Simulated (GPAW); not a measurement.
# FeS2 (Marcasite): G0W0 with GPAW, start to end, part 2 of 2

Wanted: ground state, empty states, screening and self-energy for FeS2 (Marcasite).

GPAW 26.7.0; LDA and many-body steps on it, plane waves. Known limits of the many-body steps: not at the basis limit; no spin polarisation; d states lean on the start; coarse k mesh.

So far. Step 3 (Bands along the symmetry lines): The gap is 0.710 eV, −0.039 eV from the run before at this level. Step 4 (Empty states on the mesh, 4×4×4 mesh, 380 bands): On this mesh the gap is 0.762 eV.

The database entry behind the starting cell differs from later determinations by our own check (an axis about 0.6 % short against later determinations), so it need not match the best structure at ambient conditions.

## Step 5: Screening and self-energy, 4×4×4 mesh, 172 bands, screening to 96 eV

G0W0 replaces the xc potential by the self-energy, built once from these orbitals. Only a window of levels is corrected, while the sums run over the empty bands that the input names.

This step: G0W0 on LDA, plane waves, PAW.

Contents of run.py:

```python
import json
import numpy as np
from gpaw.mpi import world
from gpaw.response.g0w0 import G0W0

gw = G0W0('full.gpw',
    filename='gw',
    kpts=[0, 8, 10, 13],
    bands=(18, 22),
    ecut=96,
    nbands=172,
    integrate_gamma='WS',
    ppa=True)
gw.calculate()
res = {mode: {k: v for k, v in r.items() if k != 'sigma_eskwn'}
       for mode, r in gw.all_results.items()}

if world.rank == 0:
    with open('result.json', 'w') as f:
        json.dump(res, f, default=lambda x: x.tolist())
```

Started as:

```console
$ mpirun -n 8 gpaw python run.py
```

Numbers of over 12 decimals in the logs are rounded to 6 here.

The program printed:

```text
Using integrator: PointIntegrator
FrequencyGridDescriptor(from 0.000+0.000j to 0.000+27.211j eV, 2 points)
Nonperiodic BCs:  [False False False]
Using integrator: PointIntegrator
FrequencyGridDescriptor(from 0.000+0.000j to 0.000+27.211j eV, 2 points)
Nonperiodic BCs:  [False False False]
  ___  _ _ _
 |   || | | |
 | | || | | |
 |__ ||_____|
 |___|

BZ k-points: Symmetries present (total): 4

  [... matrices ...]
64 k-points: 4 x 4 x 4 Monkhorst-Pack grid + [1/8,1/8,1/8]
30 k-points in the irreducible part of the Brillouin zone
       k-points in crystal coordinates                weights
   0:     0.00000000    0.00000000    0.00000000          1/64
   1:     0.00000000    0.00000000    0.25000000          2/64
   2:     0.00000000    0.00000000    0.50000000          1/64
   3:     0.00000000    0.25000000    0.00000000          2/64
   4:     0.00000000    0.25000000    0.25000000          4/64
   5:     0.00000000    0.25000000    0.50000000          2/64
   6:     0.00000000    0.50000000    0.00000000          1/64
   7:     0.00000000    0.50000000    0.25000000          2/64
   8:     0.00000000    0.50000000    0.50000000          1/64
   9:     0.25000000   -0.25000000    0.00000000          2/64
          ...
  29:     0.50000000    0.50000000    0.50000000          1/64

Distributing spins, k-points and bands (1 x 4 x 4) over 8 processes
Number of blocks: 1

Quasi particle states:
k-points (IBZ indices): [0, 8, 10, 13]
Band range: (18, 22)
  [... matrices ...]
Computational parameters:
Plane wave cut-off: 96 eV
Number of bands: 172
Coulomb cutoff: None
Broadening: 0.1 eV

fxc modes: GW
Kernel: RPA
Using Godby-Needs plasmon-pole approximation:
  Fitting energy: i*E0, E0 = 1.000 Hartree
Summing all q:

Calculating screened Coulomb potential
No Coulomb truncation
FrequencyGridDescriptor(from 0.000+0.000j to 0.000+27.211j eV, 2 points)
Removing empty qpoint cache files...

Calculating chi0 body with:
    Ground state adapter containing:
    Number of spins: 1
    Number of kpoints: 64
    Number of irreducible kpoints: 30
    Number of completely occupied states: 20
    Number of partially occupied states: 20
    Occupied states memory: 5.2734375 M / cpu

    Linear response parametrization:
    q_c: [0.0, 0.0, 0.0]
    Number of frequency points: 2
    Planewave cutoff: 96.0
    Number of bands: 172
    Number of planewaves: 175
    Broadening (eta): 1e-06
    comm.size: 8
    kncomm.size: 8
    blockcomm.size: 1

    Memory estimate of potentially large arrays:
        chi0_wGG: 0.934601 M / cpu
Integrating chi0 body.

Symmetries of q_c:
    Direct symmetries (Uq -> q): 4
    Indirect symmetries (TUq -> q): 0
In total 4 allowed symmetries.

  [... matrices ...]
30 groups of equivalent kpoints. 53.125% reduction.

Integral kind: response function
Integrating chi0 head and wings.

Symmetries of q_c:
    Direct symmetries (Uq -> q): 4
    Indirect symmetries (TUq -> q): 0
In total 4 allowed symmetries.

  [... matrices ...]
30 groups of equivalent kpoints. 53.125% reduction.

Integral kind: response function wings

Calculating chi0 body with:
    Ground state adapter containing:
    Number of spins: 1
    Number of kpoints: 64
    Number of irreducible kpoints: 30
    Number of completely occupied states: 20
    Number of partially occupied states: 20
    Occupied states memory: 5.2734375 M / cpu

    Linear response parametrization:
[... the further q-points ...]

Results:
f:      Occupation numbers
eps:     KS-eigenvalues [eV]
vxc:     KS vxc [eV]
exx:     Exact exchange [eV]
sigma:   Self-energies [eV]
dsigma:  Self-energy derivatives
Z:       Renormalization factors
qp:      QP-energies [eV]

k-point 0 (0): (0.000, 0.000, 0.000)                GW
band       f     eps     vxc     exx   sigma  dsigma       Z      qp
                                                                   GW
  18   1.000   8.589 -29.479 -33.436   4.759  -0.442   0.693   9.145
  19   1.000   8.831 -28.649 -30.392   2.605  -0.414   0.707   9.440
  20   0.000  10.541 -16.007 -11.995  -3.360  -0.270   0.787  11.055
  21   0.000  10.759 -30.646 -25.942  -3.504  -0.414   0.707  11.608

k-point 1 (8): (0.000, 0.500, 0.500)                GW
band       f     eps     vxc     exx   sigma  dsigma       Z      qp
                                                                   GW
  18   1.000   9.027 -30.259 -35.750   6.202  -0.454   0.688   9.515
  19   1.000   9.027 -30.259 -35.750   6.201  -0.454   0.688   9.515
  20   0.000  10.141 -30.792 -24.774  -4.641  -0.417   0.706  11.112
  21   0.000  10.141 -30.792 -24.774  -4.641  -0.417   0.706  11.112

k-point 2 (10): (0.250, -0.250, 0.250)                GW
band       f     eps     vxc     exx   sigma  dsigma       Z      qp
                                                                   GW
  18   1.000   9.053 -28.213 -32.803   5.229  -0.422   0.703   9.501
  19   1.000   9.323 -28.074 -32.472   5.010  -0.412   0.708   9.756
  20   0.000  10.394 -27.977 -22.562  -4.212  -0.389   0.720  11.260
  21   0.000  10.922 -27.308 -22.347  -3.864  -0.385   0.722  11.714

k-point 3 (13): (0.250, 0.000, 0.250)                GW
band       f     eps     vxc     exx   sigma  dsigma       Z      qp
                                                                   GW
  18   1.000   9.176 -27.944 -32.216   4.897  -0.414   0.707   9.618
  19   1.000   9.379 -28.454 -32.736   4.914  -0.414   0.707   9.826
  20   0.000  10.618 -27.311 -20.843  -5.232  -0.385   0.722  11.510
  21   0.000  10.994 -27.384 -21.845  -4.408  -0.386   0.722  11.811
```

Wall time 2.5 min (8 MPI ranks of AMD EPYC 7B13 (Zen 3), shared host); peak memory 3.4 GiB.

This step gave:

```
G0W0 gap on the mesh                         : 1.229 eV
least direct G0W0 gap on the computed points : 1.505 eV
Z at the valence top                         : 0.7070
Z at the conduction bottom                   : 0.7871
starting gap on the mesh                     : 0.7619 eV
k of the valence top                         : 0.25, 0, 0.25
k of the conduction bottom                   : 0, 0, 0
```

The gap on the mesh goes from 0.76 eV to 1.23 eV, a correction of +0.47 eV.

Limits: finite bands, cutoff and mesh; no spin polarisation; d states lean on the start; coarse k mesh. v1 is the top filled band, c1 the lowest empty one. The levels before and after the correction (eV, zero at the valence-band top of each column):

```tsv
	conduction bottom	valence top
Kohn-Sham	0.76	0.00
G0W0	1.23	0.00
```

```tsv
	level	energy (eV)
Kohn-Sham	Γ v2	-0.790
Kohn-Sham	Γ v1	-0.548
Kohn-Sham	Γ c1	1.162
Kohn-Sham	Γ c2	1.380
Kohn-Sham	(0.25 0 0.25) v2	-0.203
Kohn-Sham	(0.25 0 0.25) v1	0.000
Kohn-Sham	(0.25 0 0.25) c1	1.239
Kohn-Sham	(0.25 0 0.25) c2	1.615
G0W0	Γ v2	-0.681
G0W0	Γ v1	-0.386
G0W0	Γ c1	1.229
G0W0	Γ c2	1.782
G0W0	(0.25 0 0.25) v2	-0.208
G0W0	(0.25 0 0.25) v1	0.000
G0W0	(0.25 0 0.25) c1	1.684
G0W0	(0.25 0 0.25) c2	1.985
```

## Step 6: Where the time went

Times are wall times on 8 MPI ranks of AMD EPYC 7B13 (Zen 3), shared host, good to a factor of about two.

```tsv
step	time	share	memory (GiB)
ground state	20 s	8 %	1.6
bands along the symmetry lines	25 s	10 %	1.8
empty states on the mesh	58 s	23 %	6.3
screening and self-energy	2.5 min	60 %	3.4
```

## Step 7: Summary of results

```yaml
lda_gap: 0.71 eV, indirect
g0w0_gap_on_the_mesh: 1.23 eV
g0w0_gap_over_the_zone_rigid_shift: 1.18 eV
gw_settings: 4×4×4 mesh, 172 bands, screening to 96 eV, Godby-Needs plasmon pole
known_limits: not at the basis limit; no spin polarisation; d states lean on the start; coarse k mesh
```

**Reading.** G0W0 moves the gap on the mesh from 0.76 eV to 1.23 eV (+0.47 eV), with Z of 0.71 and 0.79 at the edges. The mesh misses the band edges by 0.05 eV in all; a rigid shift gives 1.18 eV for the zone. The dearest step here is «screening and self-energy». Bands and cutoff are finite, so the gap is not at the basis limit. The miss can reach some tenths of an eV and take either sign; the mesh is an error of its own. These stock PAW sets were not made for GW. A denser mesh or path gives a starting gap of 0.71 eV: the GW mesh misses a band edge, so its gaps are not the fundamental one. The 4×4×4 mesh is coarse for this cell, which bears on the long-range parts of exchange and screening. The runs have no spin polarisation. For a closed low-spin shell that is the natural state; where a d or f shell is open it is a constraint, and the gap is then not the crystal's own. With d states at the gap, one-shot GW leans hard on its start.

[Paths, hosts, dates, memory and timing lines, banners, echoed tables and standing remarks are left out of the program output.]

[Logs are printed without paths, hosts, clocks, repeated set-up lines and the standing remarks that a program may print on its own settings, such as how far it seeks lower states.]

[Runs of the session that timed out or met a known fault of the program may be left out.]

[Hosts, paths, dates, database ids (printed as entryN), source tags and the programs' standing remarks are cut or masked in the printed files.]
